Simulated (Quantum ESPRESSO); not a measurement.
## TiAu: energy against a fixed spin moment

How stiff is the total moment of TiAu, and does E(M) have further minima?

Program: Quantum ESPRESSO 7.5. Level of theory: PBE; plane waves with GBRV 1.5 PBE potentials, no spin-orbit coupling. Results are calculated unless marked as measured.

## Step 1: The starting structure

The structure is orthorhombic, space group Pmma (No. 51). Conventional cell: a = 4.615 Å, b = 2.955 Å, c = 4.948 Å, α = 90.00°, β = 90.00°, γ = 90.00°. Nearest to Ti lie 8 Au at 2.83 to 2.90 Å and 4 Ti at 2.91 to 2.96 Å. Au has 8 Ti at 2.83 to 2.90 Å and 4 Au at 2.89 to 2.96 Å nearest. Farther neighbours are not listed.

The cell comes from Materials Project 2023-11-01, a database of computed structures, and need not be the stable phase.

## Step 2: No moment imposed

Input file pw.in:

```
&CONTROL
  calculation = 'scf'
  prefix = 'pwscf'
  outdir = './tmp'
  pseudo_dir = './pseudo'
  disk_io = 'nowf'
/
&SYSTEM
  ibrav = 0
  celldm(1) = 8
  nat = 4
  ntyp = 2
  ecutwfc = 40
  ecutrho = 280
  nbnd = 33
  occupations = 'smearing'
  smearing = 'fd'
  degauss = 0.00734986
  nspin = 2
  starting_magnetization(1) = 0.0833
  starting_magnetization(2) = 0
/
&ELECTRONS
  conv_thr = 8d-09
  electron_maxstep = 150
  mixing_beta = 0.3
/
ATOMIC_SPECIES
Ti     47.8670 ti_pbe_v1.4.uspp.F.UPF
Au    196.9666 au_pbe_v1.uspp.F.UPF
CELL_PARAMETERS alat
   1.0901526168627    0.0000000000000    0.0000000000000
   0.0000000000000    0.6980635076285    0.0000000000000
   0.0000000000000    0.0000000000000    1.1686805710032
ATOMIC_POSITIONS crystal
Ti      0.2500000000    0.0000000000    0.8201905100
Ti      0.7500000000    0.0000000000    0.1798094900
Au      0.2500000000    0.5000000000    0.3241104800
Au      0.7500000000    0.5000000000    0.6758895200
K_POINTS automatic
6 10 6 0 0 0
```

Started as:

```console
OMP_NUM_THREADS=1 mpirun -n 4 pw.x -nk 4 -in pw.in > pw.out
```

Output:

```text
Program PWSCF v.7.5 starts

     Message from routine setup:
     using ibrav=0 with symmetry is DISCOURAGED, use correct ibrav instead

     K-points division:     npool     =       4
     Subspace diagonalization in iterative solution of the eigenvalue problem:

     G-vector sticks info
     --------------------
     sticks:   dense  smooth     PW     G-vecs:    dense   smooth      PW
     Sum        1083     621    191                35975    15553    2731

     Using Slab Decomposition

     bravais-lattice index     =            0
     lattice parameter (alat)  =       8.0000  a.u.
     unit-cell volume          =     455.3528 (a.u.)^3
     number of atoms/cell      =            4
     number of atomic types    =            2
     number of electrons       =        46.00
     number of Kohn-Sham states=           33
     kinetic-energy cutoff     =      40.0000  Ry
     charge density cutoff     =     280.0000  Ry
     scf convergence threshold =      8.0E-09
     mixing beta               =       0.3000
     number of iterations used =            8  plain     mixing
     Exchange-correlation= SLA  PW   PBE  PBE
                           (   1   4   3   4   0   0   0)

     celldm(1)=   8.000000  celldm(2)=   0.000000  celldm(3)=   0.000000
     celldm(4)=   0.000000  celldm(5)=   0.000000  celldm(6)=   0.000000

     crystal axes: (cart. coord. in units of alat)
               a(1) = (   1.090153   0.000000   0.000000 )
               a(2) = (   0.000000   0.698064   0.000000 )
               a(3) = (   0.000000   0.000000   1.168681 )

     reciprocal axes: (cart. coord. in units 2 pi/alat)
               b(1) = (  0.917303  0.000000  0.000000 )
               b(2) = (  0.000000  1.432534  0.000000 )
               b(3) = (  0.000000  0.000000  0.855666 )

     PseudoPot. # 1 for Ti read from file:
     ti_pbe_v1.4.uspp.F.UPF
     Pseudo is Ultrasoft + core correction, Zval = 12.0
     Generated by new atomic code, or converted to UPF format
     Using radial grid of  851 points,  6 beta functions with:
                l(1) =   0
                l(2) =   0
                l(3) =   1
                l(4) =   1
                l(5) =   2
                l(6) =   2
     Q(r) pseudized with  6 coefficients,  rinner =    1.000   1.000   1.000
                                                       1.000   1.000

     PseudoPot. # 2 for Au read from file:
     au_pbe_v1.uspp.F.UPF
     Pseudo is Ultrasoft + core correction, Zval = 11.0
     Generated by new atomic code, or converted to UPF format
     Using radial grid of  985 points,  7 beta functions with:
                l(1) =   0
                l(2) =   0
                l(3) =   1
                l(4) =   1
                l(5) =   2
                l(6) =   2
                l(7) =   3
     Q(r) pseudized with  6 coefficients,  rinner =    1.900   1.900   1.900
                                                       1.900   1.900   1.900
                                                       1.900

     atomic species   valence    mass     pseudopotential
     Ti               12.00    47.86700     Ti( 1.00)
     Au               11.00   196.96660     Au( 1.00)

     Starting magnetic structure
     atomic species   magnetization
     Ti              0.083
     Au              0.000

      8 Sym. Ops., with inversion, found ( 4 have fractional translation)

   Cartesian axes

     site n.     atom                  positions (alat units)
         1        Ti     tau(   1) = (   0.2725382   0.0000000   0.9585407  )
         2        Ti     tau(   2) = (   0.8176145   0.0000000   0.2101399  )
         3        Au     tau(   3) = (   0.2725382   0.3490318   0.3787816  )
         4        Au     tau(   4) = (   0.8176145   0.3490318   0.7898990  )

     number of k points=    96  Fermi-Dirac smearing, width (Ry)=  0.0073
                       cart. coord. in units 2pi/alat
        k(    1) = (   0.0000000   0.0000000   0.0000000), wk =   0.0027778
        k(    2) = (   0.0000000   0.0000000   0.1426110), wk =   0.0055556
        k(    3) = (   0.0000000   0.0000000   0.2852219), wk =   0.0055556
        k(    4) = (   0.0000000   0.0000000  -0.4278329), wk =   0.0027778
        k(    5) = (   0.0000000   0.1432534   0.0000000), wk =   0.0055556
        [... 91 further k-points ...]

     Dense  grid:    35975 G-vectors     FFT dimensions: (  48,  30,  50)

     Smooth grid:    15553 G-vectors     FFT dimensions: (  36,  24,  40)

     Check: negative core charge=   -0.000003
     Generating pointlists ...
     new r_m :   0.2759 (alat units)  2.2072 (a.u.) for type    1
     new r_m :   0.2759 (alat units)  2.2072 (a.u.) for type    2

     Initial potential from superposition of free atoms

     starting charge      43.9997, renormalised to      46.0000

     negative rho (up, down):  1.628E-03 1.376E-03
     Starting wfcs are   38 randomized atomic wfcs

     Self-consistent Calculation

     iteration #  1     ecut=    40.00 Ry     beta= 0.30
     Davidson diagonalization with overlap
     ethr =  1.00E-02,  avg # of iterations =  2.9

     negative rho (up, down):  1.010E-03 1.032E-03

     total energy              =    -462.24192907 Ry
     estimated scf accuracy    <      16.49025932 Ry

     total magnetization       =     0.77 Bohr mag/cell
     absolute magnetization    =     1.37 Bohr mag/cell

     iteration #  2     ecut=    40.00 Ry     beta= 0.30
     Davidson diagonalization with overlap
     ethr =  1.00E-02,  avg # of iterations =  3.5

     negative rho (up, down):  1.163E-03 1.183E-03

     total energy              =    -468.54922407 Ry
     estimated scf accuracy    <       9.25374879 Ry

     total magnetization       =     0.16 Bohr mag/cell
     absolute magnetization    =     0.16 Bohr mag/cell

     iteration #  3     ecut=    40.00 Ry     beta= 0.30
     Davidson diagonalization with overlap
     ethr =  1.00E-02,  avg # of iterations =  1.9

     negative rho (up, down):  1.276E-03 1.381E-03

     total energy              =    -467.98819897 Ry
     estimated scf accuracy    <       2.22406137 Ry

     total magnetization       =     0.66 Bohr mag/cell
     absolute magnetization    =     0.67 Bohr mag/cell

     [... further iterations left out ...]

     iteration # 16     ecut=    40.00 Ry     beta= 0.30
     Davidson diagonalization with overlap
     ethr =  1.03E-08,  avg # of iterations =  2.4

     negative rho (up, down):  7.357E-04 1.498E-03

     total energy              =    -468.59883849 Ry
     estimated scf accuracy    <       0.00000154 Ry

     total magnetization       =     1.78 Bohr mag/cell
     absolute magnetization    =     1.81 Bohr mag/cell

     iteration # 17     ecut=    40.00 Ry     beta= 0.30
     Davidson diagonalization with overlap
     ethr =  3.35E-09,  avg # of iterations =  2.3

     negative rho (up, down):  7.328E-04 1.501E-03

     total energy              =    -468.59884039 Ry
     estimated scf accuracy    <       0.00000010 Ry

     total magnetization       =     1.79 Bohr mag/cell
     absolute magnetization    =     1.82 Bohr mag/cell

     iteration # 18     ecut=    40.00 Ry     beta= 0.30
     Davidson diagonalization with overlap
     c_bands:  1 eigenvalues not converged
     ethr =  2.10E-10,  avg # of iterations =  3.9

     negative rho (up, down):  7.336E-04 1.500E-03

     total energy              =    -468.59884222 Ry
     estimated scf accuracy    <       0.00000004 Ry

     total magnetization       =     1.80 Bohr mag/cell
     absolute magnetization    =     1.83 Bohr mag/cell

     iteration # 19     ecut=    40.00 Ry     beta= 0.30
     Davidson diagonalization with overlap
     ethr =  9.57E-11,  avg # of iterations =  2.4

     negative rho (up, down):  7.339E-04 1.500E-03

     Magnetic moment per site  (integrated on atomic sphere of radius R)
     atom   1 (R=0.276)  charge= 10.3541  magn=  0.7118
     atom   2 (R=0.276)  charge= 10.3541  magn=  0.7118
     atom   3 (R=0.276)  charge=  9.3162  magn=  0.0310
     atom   4 (R=0.276)  charge=  9.3162  magn=  0.0310

     End of self-consistent calculation

     Number of k-points >= 100: set verbosity='high' to print the bands.

     the Fermi energy is    15.1573 ev

!    total energy              =    -468.59884233 Ry
     estimated scf accuracy    <          2.5E-09 Ry
     smearing contrib. (-TS)   =      -0.00906034 Ry
     internal energy E=F+TS    =    -468.58978198 Ry

     The total energy is F=E-TS. E is the sum of the following terms:
     one-electron contribution =     -56.79964386 Ry
     hartree contribution      =      64.29033692 Ry
     xc contribution           =    -160.56102619 Ry
     ewald contribution        =    -315.51944886 Ry

     total magnetization       =     1.80 Bohr mag/cell
     absolute magnetization    =     1.83 Bohr mag/cell

     convergence has been achieved in  19 iterations

=------------------------------------------------------------------------------=
   JOB DONE.
=------------------------------------------------------------------------------=
```

Wall time 2.9 min (4 MPI ranks of Arm Neoverse N1, shared host); peak memory 0.75 GiB; 11 min of CPU time.

Spin moment in the atom's sphere by atom:

```csv
atom,spin moment in the atom's sphere (μB)
Ti1,0.712
Ti2,0.712
Au3,0.031
Au4,0.031
```

This step gave:

```
smearing term TS       : 0.1233 eV
magnetization          : 1.799 μB
absolute magnetization : 1.829 μB
final state            : ferromagnetic
```

## Step 3: Moment fixed at 0 μB

The two spin channels are filled to separate Fermi energies, so that the total moment meets the target. Half of the up one less the down one is the slope dE/dM.

Edit pw.in of step 2 so:

```diff
@@ -19,4 +19,5 @@
   nspin = 2
-  starting_magnetization(1) = 0.0833
+  starting_magnetization(1) = 0.0042
   starting_magnetization(2) = 0
+  tot_magnetization = 0
 /
```

Output:

```text
     [... lines left out ...]
Program PWSCF v.7.5 starts
     [... lines left out ...]
     number of atoms/cell      =            4
     [... lines left out ...]
     number of electrons       =        46.00 (up:  23.00, down:  23.00)
     number of Kohn-Sham states=           33
     kinetic-energy cutoff     =      40.0000  Ry
     charge density cutoff     =     280.0000  Ry
     scf convergence threshold =      8.0E-09
     [... lines left out ...]
      8 Sym. Ops., with inversion, found ( 4 have fractional translation)
     [... lines left out ...]
     number of k points=    96  Fermi-Dirac smearing, width (Ry)=  0.0073
     [... lines left out ...]
     iteration # 14     ecut=    40.00 Ry     beta= 0.30
     [... lines left out ...]
     Magnetic moment per site  (integrated on atomic sphere of radius R)
     atom   1 (R=0.276)  charge= 10.3525  magn=  0.0001
     atom   2 (R=0.276)  charge= 10.3525  magn=  0.0001
     atom   3 (R=0.276)  charge=  9.3130  magn= -0.0000
     atom   4 (R=0.276)  charge=  9.3130  magn= -0.0000
     [... lines left out ...]
     the spin up/dw Fermi energies are    15.1504   15.1507 ev
!    total energy              =    -468.59385938 Ry
     estimated scf accuracy    <          2.8E-09 Ry
     smearing contrib. (-TS)   =      -0.01376851 Ry
     [... lines left out ...]
     total magnetization       =     0.00 Bohr mag/cell
     absolute magnetization    =     0.00 Bohr mag/cell
     convergence has been achieved in  14 iterations
```

Wall time 2 min (4 MPI ranks); peak memory 0.58 GiB; 8 min of CPU time.

Read from the output:

```yaml
magnetization: 0 μB
absolute_magnetization: 0 μB
half_the_difference_of_the_two_fermi_energies: -0.1 meV
largest_moment: 0 μB
```

## Step 4: Moment fixed at 0.3 μB

Edit pw.in of step 3 so:

```diff
@@ -19,5 +19,5 @@
   nspin = 2
-  starting_magnetization(1) = 0.0042
+  starting_magnetization(1) = 0.0125
   starting_magnetization(2) = 0
-  tot_magnetization = 0
+  tot_magnetization = 0.3
 /
```

Output:

```text
     [... lines left out ...]
Program PWSCF v.7.5 starts
     [... lines left out ...]
     number of atoms/cell      =            4
     [... lines left out ...]
     number of electrons       =        46.00 (up:  23.15, down:  22.85)
     number of Kohn-Sham states=           33
     kinetic-energy cutoff     =      40.0000  Ry
     charge density cutoff     =     280.0000  Ry
     scf convergence threshold =      8.0E-09
     [... lines left out ...]
      8 Sym. Ops., with inversion, found ( 4 have fractional translation)
     [... lines left out ...]
     number of k points=    96  Fermi-Dirac smearing, width (Ry)=  0.0073
     [... lines left out ...]
     iteration # 19     ecut=    40.00 Ry     beta= 0.30
     [... lines left out ...]
     Magnetic moment per site  (integrated on atomic sphere of radius R)
     atom   1 (R=0.276)  charge= 10.3526  magn=  0.1325
     atom   2 (R=0.276)  charge= 10.3526  magn=  0.1325
     atom   3 (R=0.276)  charge=  9.3131  magn= -0.0028
     atom   4 (R=0.276)  charge=  9.3131  magn= -0.0028
     [... lines left out ...]
     the spin up/dw Fermi energies are    15.1134   15.1900 ev
!    total energy              =    -468.59435449 Ry
     estimated scf accuracy    <          1.1E-09 Ry
     smearing contrib. (-TS)   =      -0.01287583 Ry
     [... lines left out ...]
     total magnetization       =     0.30 Bohr mag/cell
     absolute magnetization    =     0.37 Bohr mag/cell
     convergence has been achieved in  19 iterations
```

Run time: 2.7 min. Hardware: 4 MPI ranks; peak memory 0.75 GiB; 11 min of CPU time.

Spin moment in the atom's sphere by atom:

```csv
atom,spin moment in the atom's sphere (μB)
Ti1,0.133
Ti2,0.133
Au3,-0.003
Au4,-0.003
```

Read from the output:

* magnetization: 0.3 μB
* absolute magnetization: 0.369 μB
* half the difference of the two Fermi energies: -38.3 meV

## Step 5: Moment fixed at 0.6 μB

Edit pw.in of step 4 so:

```diff
@@ -14,3 +14,3 @@
   ecutrho = 280
-  nbnd = 33
+  nbnd = 34
   occupations = 'smearing'
@@ -19,5 +19,5 @@
   nspin = 2
-  starting_magnetization(1) = 0.0125
+  starting_magnetization(1) = 0.025
   starting_magnetization(2) = 0
-  tot_magnetization = 0.3
+  tot_magnetization = 0.6
 /
```

Output:

```text
     [... lines left out ...]
Program PWSCF v.7.5 starts
     [... lines left out ...]
     number of atoms/cell      =            4
     [... lines left out ...]
     number of electrons       =        46.00 (up:  23.30, down:  22.70)
     number of Kohn-Sham states=           34
     kinetic-energy cutoff     =      40.0000  Ry
     charge density cutoff     =     280.0000  Ry
     scf convergence threshold =      8.0E-09
     [... lines left out ...]
      8 Sym. Ops., with inversion, found ( 4 have fractional translation)
     [... lines left out ...]
     number of k points=    96  Fermi-Dirac smearing, width (Ry)=  0.0073
     [... lines left out ...]
     iteration # 19     ecut=    40.00 Ry     beta= 0.30
     [... lines left out ...]
     Magnetic moment per site  (integrated on atomic sphere of radius R)
     atom   1 (R=0.276)  charge= 10.3528  magn=  0.2548
     atom   2 (R=0.276)  charge= 10.3528  magn=  0.2548
     atom   3 (R=0.276)  charge=  9.3134  magn=  0.0002
     atom   4 (R=0.276)  charge=  9.3134  magn=  0.0002
     [... lines left out ...]
     the spin up/dw Fermi energies are    15.1040   15.1996 ev
!    total energy              =    -468.59533183 Ry
     estimated scf accuracy    <          1.0E-09 Ry
     smearing contrib. (-TS)   =      -0.01196168 Ry
     [... lines left out ...]
     total magnetization       =     0.60 Bohr mag/cell
     absolute magnetization    =     0.66 Bohr mag/cell
     convergence has been achieved in  19 iterations
```

Run time: 2.8 min. Hardware: 4 MPI ranks; peak memory 0.76 GiB.

This step gave:

```yaml
magnetization: 0.6 μB
absolute_magnetization: 0.657 μB
half_the_difference_of_the_two_fermi_energies: -47.8 meV
largest_moment: 0.2548 μB
```

[end of part 1 of 2]

[Logs and program files are shortened in this print: banners, set-up blocks, solver, clock and traceback lines can be left out without a mark of their own.]

[Logs are printed without paths, hosts, clocks, repeated set-up lines and the standing remarks that a program may print on its own settings, such as how far it seeks lower states.]

[Hosts, paths, dates, database ids (printed as entryN), source tags and the programs' standing remarks are cut or masked in the printed files.]

[Where a cell is said to come from a database of computed structures, the database is the Materials Project.]
